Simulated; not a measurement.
**CrTe2: easy axis and its convergence**

Wanted: the anisotropy energy of CrTe2 on more than one mesh.

Calculated with an electronic-structure code; PBEsol with U = 3.5 eV on Cr d; plane-wave spin-polarised DFT, collinear, default PAW files, self-consistent single point.

## 1. The structure

The structure is trigonal, space group P-3m1 (No. 164). The conventional cell has a = 3.863 Å, b = 3.863 Å, c = 6.200 Å, α = 90.00°, β = 90.00°, γ = 120.00°. Cr has 6 Te at 2.71 Å nearest. Nearest to Te lie 3 Cr at 2.71 Å. Farther neighbours and most contacts between anions are not listed.

As a file:

```cif
data_structure
_symmetry_space_group_name_H-M 'P-3m1'
_symmetry_Int_Tables_number 164
_cell_length_a 3.8633
_cell_length_b 3.8633
_cell_length_c 6.1996
_cell_angle_alpha 90.000
_cell_angle_beta 90.000
_cell_angle_gamma 120.000
_cell_volume 80.13
loop_
_atom_site_label
_atom_site_type_symbol
_atom_site_symmetry_multiplicity
_atom_site_Wyckoff_symbol
_atom_site_fract_x
_atom_site_fract_y
_atom_site_fract_z
_atom_site_occupancy
Cr1 Cr 1 b 0.00000 0.00000 0.50000 1
Te1 Te 2 d 0.33333 0.66667 0.25212 1
```

## 2. Self-consistent state

The anisotropy is taken about the antiferromagnetic state from the start «antiferro q=(0,0,1/2) +−», the lowest with moments of 4 typed orders that finished; other orders were not tried. Wavevectors q are in fractions of the reciprocal vectors of the smallest cell of the crystal, not of the conventional one.

input.yaml reads:

```yaml
crystal:
  lattice:
    - [3.8632595901, 0.0, 0.0]
    - [-1.9316297951, 3.3456809465, 0.0]
    - [0.0, 0.0, 12.3991064244]
  atoms:
    - { symbol: Cr, position: [0.0, 0.0, 0.25], spin: 3.0 }
    - { symbol: Cr, position: [0.0, 0.0, 0.75], spin: -3.0 }
    - { symbol: Te, position: [0.33333333, 0.66666667, 0.126062265] }
    - { symbol: Te, position: [0.33333333, 0.66666667, 0.626062265] }
    - { symbol: Te, position: [0.66666667, 0.33333333, 0.373937735] }
    - { symbol: Te, position: [0.66666667, 0.33333333, 0.873937735] }
magnetization:
  spin_polarized: true
kpoints:
  mp_grid: { grid: [10, 10, 3] }
hamiltonian:
  xc: pbesol
  hubbard:
    occupation_matrices:
      a0_more:
        matrix:
          - [0.9766, 0.0, 0.0, 0.0, 0.0]
          - [0.0, 0.7798, 0.0, 0.0, 0.1302]
          - [0.0, 0.0, 0.7798, 0.1302, 0.0]
          - [0.0, 0.0, 0.1302, 0.8918, 0.0]
          - [0.0, 0.1302, 0.0, 0.0, 0.8918]
      a0_less:
        matrix:
          - [0.0533, 0.0, 0.0, 0.0, 0.0]
          - [0.0, 0.1794, 0.0, 0.0, -0.0885]
          - [0.0, 0.0, 0.1794, -0.0885, 0.0]
          - [0.0, 0.0, -0.0885, 0.1173, 0.0]
          - [0.0, -0.0885, 0.0, 0.0, 0.1173]
    sites:
      - { site: 0, l: d, u_eff: 3.5, starting_ns: [{ spin: up, occupation_matrix: a0_more }, { spin: down, occupation_matrix: a0_less }] }
      - { site: 1, l: d, u_eff: 3.5, starting_ns: [{ spin: up, occupation_matrix: a0_less }, { spin: down, occupation_matrix: a0_more }] }
    projectors: ortho-atomic
scf:
  occupations: { method: fermi_dirac, width: 0.1 }
  lower_state_search: "off"
checkpoint:
  write: ground.run
  compress: false
  write_wavefunctions: false
  write_every: 100000
```

Run with:

```bash
dft run input.yaml --threads 4 --pin off --max-ram 8192MiB --backend cpu --events-out ev --progress --plain --runs-dir out
```

Numbers of over 12 decimals in the logs are rounded to 6 here.

The program printed:

```text
Engine: dft, x86_64-unknown-linux-gnu
Pseudopotentials: kind: paw
Pseudopotential: Cr, paw, valence charge 14, recommended cutoff 420 eV (normal), Cr.paw
Pseudopotential: Te, paw, valence charge 16, recommended cutoff 420 eV (normal), Te.paw
Functional definition: PBEsol
  exchange = pbesol_x
  correlation = pbesol_c
Crystal: 6 atoms, lattice volume = 160.261 Å³
Basis set: ecut = 420 eV, 3125 PW (Γ)
Bands: 59, of which v1, the nominal top of the filled ones, is band 46 counted from 1 (45 counted from 0)
Symmetry: 12 space group operations
Space group: P-3m1 (ITA 164), of the structure as read, at distance tolerance 5.4e-5 Å
Magnetic group: BNS 164.90 (UNI 1320), of the structure as read, at distance tolerance 5.4e-5 Å
k-points: 36 of 300
Non-local potential: Cr, projectors of the file, l = 0: 3, l = 1: 2, l = 2: 3, l = 3: 1
Non-local potential: Te, projectors of the file, l = 0: 2, l = 1: 2, l = 2: 2, l = 3: 2
PAW form: soft (Blöchl's): semilocal exchange-correlation on the pseudo side does not see the compensation charge
PAW frozen core: Cr, regenerated for the run's functional, and the local potential with it (the file was generated under x = pbe(κ = 0.804, μ = 0.219515), c = pbe(β = 0.066725))
PAW frozen core: Te, regenerated for the run's functional, and the local potential with it (the file was generated under x = pbe(κ = 0.804, μ = 0.219515), c = pbe(β = 0.066725))
PAW one-centre angular grid: Cr, 590 points (default); XC on 64 Gauss nodes
PAW one-centre angular grid: Te, 590 points (default); XC on 64 Gauss nodes
Initial density: superposition of atomic densities (chi_scale 0.1, normalization cell)
Starting moments: Σ|m| = 6 μB on 2 of 6 sites
Starting magnetic order: antiferromagnet; a translation exchanges its spin sublattices: spin-degenerate at every k-point
Initial wavefunctions: pseudopotential atomic-orbital guess
Functional: x = pbesol(κ = 0.804, μ = 0.123457), c = pbesol(β = 0.046)
SCF iter   1: F=—  HF=-34302.130194 eV  |F-HF|=—  |Δ(HF+E_count)|=         —  Δρ=5.00e-2 (↑5.00e-2 ↓5.00e-2)  dr2=1.49e1  dr2_m=8.21e-1  M=0.000 μB ∫|m|=7.031 μB  β_m=1.00  ethr=3.10e-3  ⟨swp⟩=6.2  Hψ=8056  notcnv=0  defer=34
preconditioner: auto → Kerker (q_TF=auto, 2.487 Å⁻¹)  [metal: Δε(μ)=0.033 eV  Ē_g=8.545 eV  σ=0.100 eV  W_gap=0.08  n_scr=50 (ndim 8)  ℏωp=17.6 eV  f_vac=0.011  D(μ)=4.13/eV (n_scr^D=38)]
spin=Collinear: Kerker preconditioning applied to the charge; magnetization (m = ρ↑ − ρ↓) channel mixes plain (no charge-response kernel on spin).
SCF iter   2: F=—  HF=-34301.199639 eV  |F-HF|=—  |Δ(HF+E_count)|=   9.31e-1  Δρ=2.49e-2 (↑2.49e-2 ↓2.49e-2)  dr2=6.63e-1  dr2_m=7.93e-1  M=0.000 μB ∫|m|=8.482 μB  β_m=1.00  ethr=3.10e-3  ⟨swp⟩=3.4  Hψ=4712  notcnv=0  defer=138
SCF iter   3: F=—  HF=-34300.944394 eV  |F-HF|=—  |Δ(HF+E_count)|=   2.55e-1  Δρ=7.19e-3 (↑7.19e-3 ↓7.19e-3)  dr2=4.35e-1  dr2_m=7.18e-3  M=0.000 μB ∫|m|=8.728 μB  β_m=1.00  ethr=7.21e-4  ⟨swp⟩=2.2  Hψ=2447  notcnv=0  defer=138
SCF iter   4: F=—  HF=-34300.940161 eV  |F-HF|=—  |Δ(HF+E_count)|=   4.23e-3  Δρ=2.92e-3 (↑2.92e-3 ↓2.92e-3)  dr2=4.84e-2  dr2_m=7.42e-4  M=0.000 μB ∫|m|=8.818 μB  β_m=0.30  ethr=4.73e-4  ⟨swp⟩=2.4  Hψ=3951  notcnv=0  defer=138
Mixer restart at iter 4: flushing history
spin-set hold released at iteration 4 (site moments contracting): the magnetisation degrees of freedom join the quasi-Newton model from the next iteration; the mixer history was flushed
SCF iter   5: F=—  HF=-34300.987696 eV  |F-HF|=—  |Δ(HF+E_count)|=   4.75e-2  Δρ=2.20e-3 (↑2.20e-3 ↓2.20e-3)  dr2=4.95e-2  dr2_m=3.97e-3  M=0.000 μB ∫|m|=8.894 μB  β_m=0.51  ethr=5.26e-5  ⟨swp⟩=2.0  Hψ=3892  notcnv=0  defer=138
SCF iter   6: F=—  HF=-34301.031869 eV  |F-HF|=—  |Δ(HF+E_count)|=   4.42e-2  Δρ=1.63e-3 (↑1.63e-3 ↓1.63e-3)  dr2=2.93e-2  dr2_m=2.32e-3  M=0.000 μB ∫|m|=8.932 μB  β_m=0.76  ethr=5.26e-5  ⟨swp⟩=1.0  Hψ=2102  notcnv=0  defer=138
SCF iter   7: F=—  HF=-34301.045214 eV  |F-HF|=—  |Δ(HF+E_count)|=   1.33e-2  Δρ=4.55e-4 (↑4.55e-4 ↓4.55e-4)  dr2=3.13e-3  dr2_m=1.08e-4  M=0.000 μB ∫|m|=8.982 μB  β_m=0.88  ethr=3.19e-5  ⟨swp⟩=2.0  Hψ=2646  notcnv=0  defer=138
SCF iter   8: F=—  HF=-34301.045250 eV  |F-HF|=—  |Δ(HF+E_count)|=   3.63e-5  Δρ=1.25e-4 (↑1.25e-4 ↓1.25e-4)  dr2=3.72e-4  dr2_m=3.32e-6  M=0.000 μB ∫|m|=9.007 μB  β_m=0.87  ethr=3.41e-6  ⟨swp⟩=2.0  Hψ=2478  notcnv=0  defer=138
SCF iter   9: F=—  HF=-34301.045288 eV  |F-HF|=—  |Δ(HF+E_count)|=   3.77e-5  Δρ=2.08e-4 (↑2.08e-4 ↓2.08e-4)  dr2=3.58e-4  dr2_m=1.21e-5  M=0.000 μB ∫|m|=9.016 μB  β_m=0.93  ethr=4.04e-7  ⟨swp⟩=2.9  Hψ=3731  notcnv=0  defer=138
SCF iter  10: F=—  HF=-34301.045274 eV  |F-HF|=—  |Δ(HF+E_count)|=   1.42e-5  Δρ=3.25e-5 (↑3.25e-5 ↓3.25e-5)  dr2=1.87e-5  dr2_m=5.78e-8  M=0.000 μB ∫|m|=9.015 μB  β_m=0.92  ethr=3.89e-7  ⟨swp⟩=2.0  Hψ=2294  notcnv=0  defer=138
SCF iter  11: F=—  HF=-34301.045253 eV  |F-HF|=—  |Δ(HF+E_count)|=   2.09e-5  Δρ=3.19e-5 (↑3.19e-5 ↓3.19e-5)  dr2=3.91e-6  dr2_m=7.29e-7  M=0.000 μB ∫|m|=9.015 μB  β_m=0.96  ethr=2.03e-8  ⟨swp⟩=2.1  Hψ=2714  notcnv=0  defer=138
SCF iter  12: F=—  HF=-34301.045253 eV  |F-HF|=—  |Δ(HF+E_count)|=   3.83e-7  Δρ=6.23e-6 (↑6.23e-6 ↓6.23e-6)  dr2=1.75e-7  dr2_m=3.17e-8  M=0.000 μB ∫|m|=9.014 μB  β_m=0.98  ethr=4.25e-9  ⟨swp⟩=2.0  Hψ=2464  notcnv=0  defer=138
SCF iter  13: F=-34301.045253 eV  HF=-34301.045253 eV  |F-HF|=3.34e-9  |Δ(HF+E_count)|=   9.98e-8  Δρ=1.50e-6 (↑1.50e-6 ↓1.50e-6)  dr2=1.47e-8  dr2_m=7.61e-10  M=0.000 μB ∫|m|=9.014 μB  ethr=1.09e-10  ⟨swp⟩=3.0  Hψ=4404  notcnv=0
SCF 1 converged in 13 iterations: F = -34301.045253 eV  dr2 = 1.47e-8
[...]
SCF converged after 13 iterations
Magnetization: 0.0000 μB (46.0000 up, 46.0000 down)
Absolute magnetization: 9.0245 μB (∫|ρ↑−ρ↓|, with the PAW one-centre terms)
Spin contamination: 3.8897 ħ² per cell (⟨S²⟩ above its minimum at these occupations)
Per-site moments (μB) at R_I (Å): [(3.398738, 1.117291), (-3.398738, 1.117291), (-0.233498, 1.117291), (0.233498, 1.117291), (-0.233498, 1.117291), (0.233498, 1.117291)]
Free energy (F): -34301.045253 eV
Harris-Foulkes:  -34301.045253 eV  (|F-HF|=3.34e-9)
Internal energy: -34300.950334 eV  (E = F + TS)
E sigma→0 (E₀):  -34300.997794 eV
Entropy (-TS):   -0.094919 eV (-15.820 meV/atom)
Fermi energy:    9.495573 eV
--- Per-component energies (eV) ---
  E_band       = -1510.271427
  E_kinetic    = 1408.935786
  E_local      = -9037.666509  (includes V_loc(G=0)·N_el)
  E_nonlocal   = -1059.022118
  E_hartree    = 4984.158417
  E_xc         = -767.992878
  E_vxc        = -768.157941  (∫ρ·V_xc dr)
  E_hubbard    = 3.436769  (on-site DFT+U / exact-exchange correction)
  E_vhub       = -10.488436  (the Hubbard potential's part of the band-sum identity)
  E_paw        = -20682.796771  (= ΣΔE_a)
  E_vpaw       = -2012.188055  (= ΣTr[D̂ρ^β])
  E_aug_tail   = -0.000099  (compensation charges beyond the density's cutoff)
  E_ewald      = -9151.822190
  E_core_change = 1.819260  (= ΣΔE_core)
  E_smearing   = -0.094919  (= −TS)
  E_closure    = 0.000000  (closes the sum)
  Σ components = -34301.045253   (vs F -34301.045253, Δ=0.00e0)
--- Specified on-site occupations, and those of the state reported ---
  electrons in the specified blocks: 9.9330 specified, 9.9211 found
  site 0 (l=d) ↑: largest change of an orbital's occupation 0.0136; electrons 4.3198 specified, 4.3465 found; spectral distance 0.0189
  site 1 (l=d) ↓: largest change of an orbital's occupation 0.0136; electrons 4.3198 specified, 4.3465 found; spectral distance 0.0189
  site 1 (l=d) ↑: largest change of an orbital's occupation 0.0135; electrons 0.6467 specified, 0.6140 found; spectral distance 0.0194
  site 0 (l=d) ↓: largest change of an orbital's occupation 0.0135; electrons 0.6467 specified, 0.6140 found; spectral distance 0.0194
Occupation matrices written to <dir>
```

Run time: 3.9 s. Hardware: 4 threads of AMD EPYC 9R14 (Zen 4), shared host; peak memory 0.96 GiB; 14 s of CPU time.

Reading the cycles: dr2 is the Hartree energy of the density residual (eV), the measure of convergence; HF is the Harris–Foulkes estimate of the energy, which meets the free energy F at convergence.

Site moment by atom:

```
atom  site moment (μB)
 Cr1              3.40
 Cr2             -3.40
 Te3             -0.23
 Te4              0.23
 Te5             -0.23
 Te6              0.23
```

## 3. Anisotropy on a 6×6×2 mesh

Without spin–orbit coupling the computed energy does not depend on the moments' direction. This run adds it in second variation and turns the moments along several directions.

input.yaml reads:

```yaml
crystal:
  lattice:
    - [3.8632595901, 0.0, 0.0]
    - [-1.9316297951, 3.3456809465, 0.0]
    - [0.0, 0.0, 12.3991064244]
  atoms:
    - { symbol: Cr, position: [0.0, 0.0, 0.25], spin: 3.4 }
    - { symbol: Cr, position: [0.0, 0.0, 0.75], spin: -3.4 }
    - { symbol: Te, position: [0.33333333, 0.66666667, 0.126062265] }
    - { symbol: Te, position: [0.33333333, 0.66666667, 0.626062265] }
    - { symbol: Te, position: [0.66666667, 0.33333333, 0.373937735] }
    - { symbol: Te, position: [0.66666667, 0.33333333, 0.873937735] }
magnetization:
  spin_polarized: true
kpoints:
  mp_grid: { grid: [10, 10, 3] }
hamiltonian:
  xc: pbesol
  hubbard:
    sites: [{ species: Cr, l: d, u_eff: 3.5, starting_ns: occupation_matrices }]
    projectors: ortho-atomic
scf:
  occupations: { method: fermi_dirac, width: 0.1 }
  lower_state_search: "off"
output:
  eigenstates:
    nscf_kmesh: { grid: [6, 6, 2] }
    top_band: c92
    magnetocrystalline_anisotropy: {}
checkpoint:
  read: ground.run
```

The program printed:

```text
Warning: checkpoint.read: this deck types DFT+U occupations (hamiltonian.hubbard.sites[].starting_ns) that are not shown to be those of the saved run. The run lays them and its moments on the saved charge alone, without the saved matrices and orbitals. Where it can, it adopts starting moments for atoms that the deck gives none. It can end on another state than the saved one. A deck that types no starting_ns takes the saved state as far as its other differences allow
hamiltonian.hubbard.sites[].starting_ns: atoms 0, 1 take their starting occupation matrices from occupation_matrices, whose run converged
[...]
Crystal: 6 atoms, lattice volume = 160.261 Å³
Basis set: ecut = 420 eV, 3125 PW (Γ)
Bands: 60, of which v1, the nominal top of the filled ones, is band 46 counted from 1 (45 counted from 0)
Symmetry: 12 space group operations
[...]
k-points: 36 of 300
[...]
Starting moments: Σ|m| = 7.73418 μB on 6 of 6 sites
[...]
the translation (0, 0, 0.5) carries every atom to within crystal.symmetry.tolerance of an atom of its element with the starting moment reversed, but both spin channels are solved: the run starts from a saved state that isn't shown to keep it, or this solve from the single point that its walk made first
iter 1 solved again at ethr=2.11e-4 eV; its pass at ethr=3.10e-3 eV (dr2=1.94e-1 eV) is discarded
[...]
SCF iter  12: F=-34301.045253 eV  HF=-34301.045253 eV  |F-HF|=3.52e-9  |Δ(HF+E_count)|=   6.50e-9  Δρ=1.21e-6 (↑3.51e-7 ↓1.21e-6)  dr2=3.90e-9  dr2_m=4.31e-10  M=0.000 μB ∫|m|=9.014 μB  ethr=6.72e-11  ⟨swp⟩=1.0  Hψ=10079  notcnv=0
SCF 1 converged in 12 iterations: F = -34301.045253 eV  dr2 = 3.90e-9
[...]
NSCF: frozen V_eff on 14 k-points
Magnetocrystalline anisotropy: 0 of 14 k-points coupled
Magnetocrystalline anisotropy: 14 of 14 k-points coupled
SCF converged after 12 iterations
an eigenvalue changed by more than its tolerance at an iteration that met the thresholds in force, so the SCF went on 1 time: the last check found none over its tolerance
Magnetization: 0.0000 μB (46.0000 up, 46.0000 down)
Absolute magnetization: 9.0244 μB (∫|ρ↑−ρ↓|, with the PAW one-centre terms)
[...]
Per-site moments (μB) at R_I (Å): [(3.398735, 1.117291), (-3.398724, 1.117291), (-0.233495, 1.117291), (0.233495, 1.117291), (-0.233495, 1.117291), (0.233495, 1.117291)]
Free energy (F): -34301.045253 eV
[...]
Internal energy: -34300.950334 eV  (E = F + TS)
E sigma→0 (E₀):  -34300.997794 eV
Entropy (-TS):   -0.094919 eV (-15.820 meV/atom)
Fermi energy:    9.495580 eV
[...]
--- Specified on-site occupations, and those of the state reported ---
  electrons in the specified blocks: 9.9211 specified, 9.9211 found
[...]
--- Band table (eV; the first three rows and the last of 72) ---
  k-point 0 ↑: bands = [... 42 lower, 10.2490, 10.2490, 10.5946, 10.5946, 10.8818, 12.0688, 12.0688, 12.7899, ... 10 higher]
  k-point 1 ↑: bands = [... 42 lower, 10.2721, 10.2893, 10.2893, 10.5454, 10.5454, 12.0898, 12.0898, 12.7855, ... 10 higher]
  k-point 2 ↑: bands = [... 42 lower, 9.6003, 10.0276, 10.0371, 10.3924, 10.7292, 11.5458, 11.9872, 12.7680, ... 10 higher]
  k-point 35 ↓: bands = [... 42 lower, 7.4460, 7.8232, 8.0010, 8.4853, 8.7914, 10.7361, 10.9778, 13.0932, ... 10 higher]
Occupation matrices written to <dir>
```

Elapsed: 52 s, on 4 threads; peak memory 1.1 GiB; 3.4 min of CPU time.

Numbers from this step:

```yaml
free_energy: -34301.0453 eV
symmetry_operations: 12
final_state: antiferromagnetic
electrons_in_the_hubbard_shells: 4.961, 4.961 electrons
kernel_scale: 1.045
goldstone_residual: 0.01378
uniaxial_constants_k1_k2: -6.459, 0.2910 meV
k1_k2_by_tetrahedra: -5.401, 0.9313 meV
```

Force theorem, second variation; meV a cell from the first direction. Anisotropy, by row:

```
     x       y       z  energy (meV)  energy tetrahedra (meV)  beyond first order (meV)  on atom Cr1 (meV)  on atom Cr2 (meV)  on atom Te3 (meV)  on atom Te4 (meV)  on atom Te5 (meV)
     0       0       1             0                        0                   0.02841                  0                  0                  0                  0                  0
     1       0       0        -6.165                   -4.464                   0.02403            0.03403            0.03403             -1.716             -1.716             -1.716
 0.866     0.5       0        -6.171                   -4.476                   0.02418            0.03404            0.03404             -1.719             -1.719             -1.719
0.7071       0  0.7071        -3.156                   -2.467                   0.02785            0.01673            0.01673            -0.8948            -0.8948            -0.8948
0.6124  0.3535  0.7071        -3.164                    -2.53                   0.02749            0.01657            0.01657             -0.901             -0.901             -0.901
```

Energies count from the first direction. A cell here is the cell of the run, with 6 atoms. «Beyond first order» is the run's estimate of what its approximation leaves out. The last columns give the parts found on single atoms (the first five of 6), which need not add up to the whole.

The directions spread over 6.17 meV a cell, the easiest of those tried, (0.87, 0.50, 0.00), lying 90° from the conventional c axis. The largest of the run's measures of uncertainty (scatter between sub-meshes where computed, gap between the sums, terms beyond first order) is 1.70 meV.

(Continued in part 2 of 2.)

[Logs and program files are shortened in this print: banners, set-up blocks, solver, clock and traceback lines can be left out without a mark of their own.]

[Logs are printed without paths, hosts, clocks, repeated set-up lines and the standing remarks that a program may print on its own settings, such as how far it seeks lower states.]

[Hosts, paths, dates, database ids (printed as entryN), source tags and the programs' standing remarks are cut or masked in the printed files.]

[Where a cell is said to come from a database of computed structures, the database is the Materials Project.]
